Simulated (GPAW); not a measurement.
# Monolayer ZrBrN: surface electronic structure, part 5 of 5

Aim: the bands that angle-resolved photoemission would see on monolayer ZrBrN, and the vacuum level.

GPAW 26.7.0; DFT, PBEsol, PAW datasets of GPAW, plane waves, scalar-relativistic.

So far, gap on the k-mesh (eV): step 2 (the crystal that the slab is cut from) 1.51.

**5. Maps in the surface zone**

Analysers record intensity over the zone at fixed energy, so the same weights are taken on a square grid of wave vectors.

run.py reads:

```python
import json
import numpy as np
from ase import Atoms
from ase.parallel import paropen
from gpaw import GPAW, PW, FermiDirac, Mixer, MixerDif, setup_paths

setup_paths.insert(0, '.')
atoms = Atoms(['Br', 'Zr', 'N', 'N', 'Zr', 'Br'],
              cell=[[3.478302, -0.0, 0.0], [0.0, 3.961795, 0.0], [0.0, 0.0, 21.0907]],
              scaled_positions=[[0.5, 0.5, 0.643573], [-0.0, 0.5, 0.544128], [0.0, 0.0, 0.513061], [0.5, 0.5, 0.48694], [0.5, 0.0, 0.455873], [0.0, -0.0, 0.356427]],
              pbc=(True, True, True))
params = dict(mode=PW(500),
              xc='PBEsol',
              kpts={'size': (8, 8, 1), 'gamma': True},
              occupations=FermiDirac(0.02),
              nbands=-9,
              maxiter=200,
              txt='gs.txt',
              mixer=Mixer(0.05, 8, 80))
atoms.calc = calc = GPAW(**params)
atoms.get_potential_energy()
ef = calc.get_fermi_level()
nk, ns = len(calc.get_ibz_k_points()), calc.get_number_of_spins()
out = dict(free=atoms.get_potential_energy(force_consistent=True), ef=ef, nel=calc.get_number_of_electrons(), cell=atoms.cell[:], frac=atoms.get_scaled_positions(wrap=False),
           eig=[[calc.get_eigenvalues(k, s) for k in range(nk)] for s in range(ns)], forces=atoms.get_forces(apply_constraint=False))
out['v'] = calc.get_electrostatic_potential().mean(axis=(0, 1))
kpts = [[0.397695, 0.313973, 0.0], [0.472983, 0.313973, 0.0], [-0.451729, 0.313973, 0.0], [-0.37644, 0.313973, 0.0], ..., [0.0, 0.0, 0.0]]  # list cut here
bands = calc.fixed_density(kpts=kpts, symmetry='off', txt='bands.txt', convergence={'bands': -2})
out['band_e'] = [[bands.get_eigenvalues(k, s) for k in range(len(kpts))] for s in range(ns)]
bands.write('bands.gpw', mode='all')
with paropen('out.json', 'w') as f:
    json.dump(out, f, default=lambda a: a.tolist())
```

Launch:

```bash
$ gpaw-setup -f PBEsol Br > setup.log
$ gpaw-setup -f PBEsol Zr > setup.log
$ gpaw-setup -f PBEsol N > setup.log
$ OMP_NUM_THREADS=1 mpirun -n 4 gpaw python run.py > run.log
```

Log:

```text
__  _  _
 | _ |_)|_||  |
 |__||  | ||/\| - 26.7.0

units:  Angstrom and eV
cores:  4
OpenMP: True

Versions:

Paths:

Git-hashes:

OMP_NUM_THREADS: 1

Environment variables:
  GPAW_CPUPY:          False
  GPAW_DEBUG:          False
  GPAW_MPI_BACKEND:    cgpaw
  GPAW_MPI_OPTIONS:    None
  GPAW_NO_C_EXTENSION: False
  GPAW_NO_GPU_MPI:     False
  GPAW_TRACE:          False
  GPAW_USE_GPUS:       False

Input parameters:
  mode=PW(ecut=500.0),
  kpts=MonkhorstPack(size=(8, 8, 1), gamma=True),
  maxiter=200,
  mixer=Pulay(name='pulay', nmaxold=8, beta=0.05, weight=80, sigma=0.015, g_ss=None),
  nbands=-9,
  occupations=Occupations(name='fermi-dirac', width=0.02, fixmagmom=False),
  xc=XC(name='PBEsol')

Diagonalizing LCAO Hamiltonian
Converting LCAO to pw mode
   .--------.
  /|        |
 * |        |
 | |        |
 | |        |
 | |        |
 | |        |
 | |        |
 | |        |
 | |        |
 | |   Br   |
 | |        |
 | |        |
 |Zr        |
 | |   N    |
 N |        |
 | |  Zr    |
 | |        |
 | |        |
 Br|        |
 | |        |
 | |        |
 | |        |
 | |        |
 | |        |
 | |        |
 | .--------.
 |/        /
 *--------*

Atoms  # Å, Bohr magnetons
|   | symbol |        x |        y |         z |    initial magnetic moments |
|---|--------|----------|----------|-----------|-----------------------------|
| 0 |     Br | 1.739151 | 1.980897 | 13.573405 | ( 0.0000,  0.0000,  0.0000) |
| 1 |     Zr | 0.000000 | 1.980897 | 11.476040 | ( 0.0000,  0.0000,  0.0000) |
| 2 |      N | 0.000000 | 0.000000 | 10.820816 | ( 0.0000,  0.0000,  0.0000) |
| 3 |      N | 1.739151 | 1.980897 | 10.269905 | ( 0.0000,  0.0000,  0.0000) |
| 4 |     Zr | 1.739151 | 0.000000 |  9.614681 | ( 0.0000,  0.0000,  0.0000) |
| 5 |     Br | 0.000000 | 0.000000 |  7.517295 | ( 0.0000,  0.0000,  0.0000) |

Unit cell  # Å
| periodic |        x |         y |         z |   lengths |    angles |
|----------|----------|-----------|-----------|-----------|-----------|
|      yes | 3.478302 | -0.000000 |  0.000000 |  3.478302 | 90.000000 |
|      yes | 0.000000 |  3.961795 |  0.000000 |  3.961795 | 90.000000 |
|      yes | 0.000000 |  0.000000 | 21.090700 | 21.090700 | 90.000000 |

Number of symmetries: 4
Symmetry operations  # r_c * U_cc + t_c -> r_c
|   | kind |            matrix            |
|---|------|------------------------------|
| 0 |  E   |  1, 0, 0,  0, 1, 0,  0, 0, 1 |
| 1 |  σ   |  1, 0, 0,  0,-1, 0,  0, 0, 1 |
| 2 |  σ   | -1, 0, 0,  0, 1, 0,  0, 0, 1 |
| 3 |  C2  | -1, 0, 0,  0,-1, 0,  0, 0, 1 |

BZ-sampling:
  Number of BZ points: 64
  Number of IBZ points: 25

  Monkhorst-Pack size: [8, 8, 1]
  Monkhorst-Pack shift: [0.0625, 0.0625, 0.0]

K-points  # in reciprocal-cell coordinates
|     |                                coordinates |     weight |
|-----|--------------------------------------------|------------|
|   0 | (  0.00000000,   0.00000000,   0.00000000) | 0.01562500 |
|   1 | (  0.00000000,   0.12500000,   0.00000000) | 0.03125000 |
|   2 | (  0.00000000,   0.25000000,   0.00000000) | 0.03125000 |
|   3 | (  0.00000000,   0.37500000,   0.00000000) | 0.03125000 |
|   4 | (  0.00000000,   0.50000000,   0.00000000) | 0.01562500 |
|   5 | (  0.12500000,   0.00000000,   0.00000000) | 0.03125000 |
|   6 | (  0.12500000,   0.12500000,   0.00000000) | 0.06250000 |
|   7 | (  0.12500000,   0.25000000,   0.00000000) | 0.06250000 |
|   8 | (  0.12500000,   0.37500000,   0.00000000) | 0.06250000 |
|   9 | (  0.12500000,   0.50000000,   0.00000000) | 0.03125000 |
| ... |                                            |            |
|  24 | (  0.50000000,   0.50000000,   0.00000000) | 0.01562500 |

Plane wave coefficients: 7427
Cutoff: 500.0 eV

Spin-components: 1 (collinear spins)
Bands:           33
Projectors:      32
Spin-degeneracy: 2
Datatype:        complex128

  Storage: CPU
  Wave functions: 98_036_400 bytes (24_509_100 per core)
  Projectors: 92_094_800 bytes (23_023_700 per core)

Parallelization:
  kpt:    4
  domain: 1
  band:   1

Density:
  Valence electrons: 48.0
  Components: 1
  Grid points: [ 18  21 112]
  Charge: 0.0  # |e|

Potential:
  Grid points: [ 18  21 112]

species:
  Br:
    name:    Bromine
    Z:       35.0
    valence: 7
    core:    28
    charge:  0.0  # [|e|]
    compensation charges:
      type: gauss
      rc: 0.35  # [Å]
      lmax: 2
    cutoffs:
      filter: 1.98  # [Å]
      core: 2.38  # [Å]
    projectors
    | kind |    occ | energy [eV] | rcut [Å] |
    |------|--------|-------------|----------|
    |   4s |  2.000 |     -20.120 |    1.111 |
    |   4p |  5.000 |      -7.856 |    1.111 |
    |    s |        |       7.091 |    1.111 |
    |    p |        |      19.355 |    1.111 |
    |    d |        |       0.000 |    1.111 |

    Using partial waves for Br as LCAO basis

  Zr:
    name:    Zirconium
    Z:       40.0
    valence: 12
    core:    28
    charge:  0.0  # [|e|]
    compensation charges:
      type: gauss
      rc: 0.40  # [Å]
      lmax: 2
    cutoffs:
      filter: 2.39  # [Å]
      core: 1.59  # [Å]
    projectors
    | kind |    occ | energy [eV] | rcut [Å] |
    |------|--------|-------------|----------|
    |   4s |  2.000 |     -54.429 |    1.323 |
    |   5s |  2.000 |      -4.463 |    1.323 |
    |   4p |  6.000 |     -32.434 |    1.334 |
    |   5p |  0.000 |      -1.454 |    1.334 |
    |   4d |  2.000 |      -3.613 |    1.244 |
    |    d |        |      23.598 |    1.244 |

    Using partial waves for Zr as LCAO basis

  N:
    name:    Nitrogen
    Z:       7.0
    valence: 5
    core:    2
    charge:  0.0  # [|e|]
    compensation charges:
      type: gauss
      rc: 0.18  # [Å]
      lmax: 2
    cutoffs:
      filter: 1.11  # [Å]
      core: 0.96  # [Å]
    projectors
    | kind |    occ | energy [eV] | rcut [Å] |
    |------|--------|-------------|----------|
    |   2s |  2.000 |     -18.455 |    0.603 |
    |   2p |  3.000 |      -7.035 |    0.529 |
    |    s |        |       8.756 |    0.603 |
    |    p |        |      20.177 |    0.529 |
    |    d |        |       0.000 |    0.577 |

    Using partial waves for N as LCAO basis

Reference energy: -340338.355068  # eV

eigensolver:
  PPCG
  Converge bands: occupied
  niter=2

density mixing:
  Pulay-Mixer
  Linear mixing parameters: 0.05
  Old densities: 8
  Fourier metric: weight=80, sigma=0.015

occupation numbers:
  Fermi-Dirac:
    width: 0.0200  # eV

poisson solver:
  ecut: 4000.0  # eV

xc functional:
  name: PBEsol with 2 nearest neighbor stencil

Initialization done in: 2.077 s

convergence criteria:
- Maximum [total energy] change in last 3 cyles: 0.0005 eV / valence electron
- Maximum integral of absolute [dens]ity change: 0.0001 electrons / valence electron
- Maximum integral of absolute [eigenst]ate change: 4e-08 eV^2 / valence electron
maximum number of iterations: 200

SCF iterations
|iter     |     time |      energy | eigst |  dens |
|---------|----------|-------------|-------|-------|
|iter:   1|       0s |  -52.466269 | +0.28 |       |
|iter:   2|       3s |  -50.363133 | -0.97 | -0.90 |
|iter:   3|       6s |  -46.007828 | -0.14 | -0.96 |
|iter:   4|      10s |  -46.043318 | -1.26 | -1.33 |
|iter:   5|      13s |  -45.855463 | -1.75 | -1.35 |
|iter:   6|      16s |  -45.832916 | -2.20 | -1.56 |
|iter:   7|      19s |  -45.812468 | -2.27 | -1.64 |
|iter:   8|      22s |  -45.814699c| -3.21 | -2.33 |
|iter:   9|      25s |  -45.812223c| -3.52 | -2.41 |
|iter:  10|      28s |  -45.812032c| -4.67 | -2.93 |
|iter:  11|      31s |  -45.811875c| -4.97 | -3.05 |
|iter:  12|      35s |  -45.811842c| -4.98 | -3.26 |
|iter:  13|      38s |  -45.811843c| -6.23 | -3.72 |
|iter:  14|      41s |  -45.811841c| -6.20 | -3.87 |
|iter:  15|      44s |  -45.811842c| -6.73 | -4.03c|
|iter:  16|      47s |  -45.811842c| -7.72c| -4.42c|

Converged in 16 steps
SCF loop duration: 49.842 s (3.115 s/step)
Energy contributions relative to reference atoms: (reference = -340338.355068)

Energy contributions:
  Kinetic:          44.484291
  Coulomb:         -47.103174
  Zero:              0.303155
  External:          0.000000
  Xc:              -43.496114
  Entropy:          -0.000000
  Spinorbit:         0.000000
  ----------------------------
  Free energy:     -45.811842
  Extrapolated:    -45.811842

dipole moment: (-35.197719, -40.090287, -0.000029)  # |e|*Ang

Fermi level: -0.815
Eigenvalues  # (at kpt = [0.000, 0.000, 0.000])
| band index |      eig [eV] | occ [0-2] |
|------------|---------------|-----------|
|          0 |       -49.762 |     2.000 |
|        ... |               |           |
|         16 |        -3.996 |     2.000 |
|         17 |        -3.918 |     2.000 |
|         18 |        -3.797 |     2.000 |
|         19 |        -3.306 |     2.000 |
|         20 |        -3.113 |     2.000 |
|         21 |        -2.631 |     2.000 |
|         22 |        -2.103 |     2.000 |
|         23 |        -1.660 |     2.000 |
|         24 |         0.388 |     0.000 |
|         25 |         1.365 |     0.000 |
|         26 |         1.554 |     0.000 |
|         27 |         2.749 |     0.000 |
|         28 |         2.895 |     0.000 |
|         29 |         3.327 |     0.000 |
|         30 |         3.834 |     0.000 |
|         31 |         4.201 |     0.000 |
|         32 |         5.183 |     0.000 |

Gap: 2.047 eV
Transition (v -> c):
  (s=0, k=0, n=23, [0.00, 0.00, 0.00]) -> (s=0, k=0, n=24, [0.00, 0.00, 0.00])
No difference between direct/indirect transitions

Forces  # eV/Ang
|       x |       y |        z |
|---------|---------|----------|
| 0.00000 | 0.00000 |  0.00517 |  # Br   0
| 0.00000 | 0.00000 | -0.00970 |  # Zr   1
| 0.00000 | 0.00000 | -0.02308 |  # N    2
| 0.00000 | 0.00000 |  0.02336 |  # N    3
| 0.00000 | 0.00000 |  0.00964 |  # Zr   4
| 0.00000 | 0.00000 | -0.00476 |  # Br   5

Force computation time: 0.365  # s

timing:  # [seconds]
  Total:  433.951  # ━━━━━━━━━━━━━━━━━━━━━━━━━━━━━━━━━━━━━━━━━━━━━━━━━━━━━━━━
  Init:     1.639  #
  SCF:     49.842  # ━━━━━━╸
  Forces:   0.365  #

Max RSS: 440.426  # MiB
```

Run time: 7.3 min. Hardware: 4 MPI ranks of Arm Neoverse V1, shared host; 29 min of CPU time.

A(k, E = -0.30 eV), top over kx and ky. Zero: valence-band maximum; centre [0, 0, 0]; axes [1, 0, 0], [0, 1, 0].

Ten even steps from '_' (0.017 eV⁻¹) to '@' (0.442 eV⁻¹):
```
______________..::..______________
______________..::..______________
______________..::..______________
______________..::..______________
______________..::..______________
..........____..--..____..........
......::::..::==++==::..::::......
............--==**==--............
............--++@@++--............
............--==**==--............
......::::..::==++==::..::::......
..........____..--..____..........
______________..::..______________
______________..::..______________
______________..::..______________
______________..::..______________
______________..::..______________
```
Columns: kx (Å⁻¹) from -1.09 to 1.09; rows upwards: ky (Å⁻¹) from -1.09 to 1.09.

A(k, E = -0.80 eV), top over kx and ky. Zero: valence-band maximum; centre [0, 0, 0]; axes [1, 0, 0], [0, 1, 0].

Values in eV⁻¹, 12 rows by 16 columns, each cell a mean:
```
0.14 0.16 0.16 0.14 0.15 0.11 0.24 0.89 0.89 0.24 0.11 0.15 0.14 0.16 0.16 0.14
0.06 0.06 0.06 0.06 0.06 0.07 0.20 0.85 0.85 0.20 0.07 0.06 0.06 0.06 0.06 0.06
0.09 0.09 0.09 0.09 0.07 0.07 0.20 0.85 0.85 0.20 0.07 0.07 0.09 0.09 0.09 0.09
0.20 0.19 0.20 0.18 0.12 0.09 0.23 0.88 0.88 0.23 0.09 0.12 0.18 0.20 0.19 0.20
0.23 0.25 0.25 0.20 0.16 0.13 0.29 0.77 0.77 0.29 0.13 0.16 0.20 0.25 0.25 0.23
0.69 0.66 0.68 0.67 0.60 0.43 0.45 0.67 0.67 0.45 0.43 0.60 0.67 0.68 0.66 0.69
0.69 0.66 0.68 0.67 0.60 0.43 0.45 0.67 0.67 0.45 0.43 0.60 0.67 0.68 0.66 0.69
0.23 0.25 0.25 0.20 0.16 0.13 0.29 0.77 0.77 0.29 0.13 0.16 0.20 0.25 0.25 0.23
0.20 0.19 0.20 0.18 0.12 0.09 0.23 0.88 0.88 0.23 0.09 0.12 0.18 0.20 0.19 0.20
0.09 0.09 0.09 0.09 0.07 0.07 0.20 0.85 0.85 0.20 0.07 0.07 0.09 0.09 0.09 0.09
0.06 0.06 0.06 0.06 0.06 0.07 0.20 0.85 0.85 0.20 0.07 0.06 0.06 0.06 0.06 0.06
0.14 0.16 0.16 0.14 0.15 0.11 0.24 0.89 0.89 0.24 0.11 0.15 0.14 0.16 0.16 0.14
```
Columns: kx (Å⁻¹) from -1.09 to 1.09; rows upwards: ky (Å⁻¹) from -1.09 to 1.09.

Levels are drawn here with a half width of 0.15 eV, so heights of A(k,E) don't compare between steps with other widths.

In the map at -0.30 eV the intensity peaks 0.00 Å⁻¹ from the map's centre (the map runs past the first zone), and 8 % of the points pass 30 % of that peak; the grid step of 0.14 Å⁻¹ is coarse against sharp contours.

**6. Results**

```json
{
 "ionisation potential": "6.21 eV",
 "electron affinity (Kohn–Sham)": "4.16 eV"
}
```

The valence top of monolayer ZrBrN lies 6.21 eV below the vacuum and the lowest empty level 4.16 eV. The gap on the path is direct at Γ. The scalar-relativistic gap is 0.54 eV wider than in the crystal as given, the usual direction, since the bands that disperse along the stacking narrow in few sheets; relaxation of the sheet may add to it. The affinity uses the Kohn–Sham gap, which is too small, so the true affinity is lower and the true ionisation potential usually higher.

[Logs are printed without paths, hosts, clocks, repeated set-up lines and the standing remarks that a program may print on its own settings, such as how far it seeks lower states.]

[Hosts, paths, dates, database ids (printed as entryN), source tags and the programs' standing remarks are cut or masked in the printed files.]

[Maps of the electrostatic potential energy from the unnamed code leave out the sawtooth potential of an applied field or a dipole correction, so their vacuum need not be flat; work functions include it.]
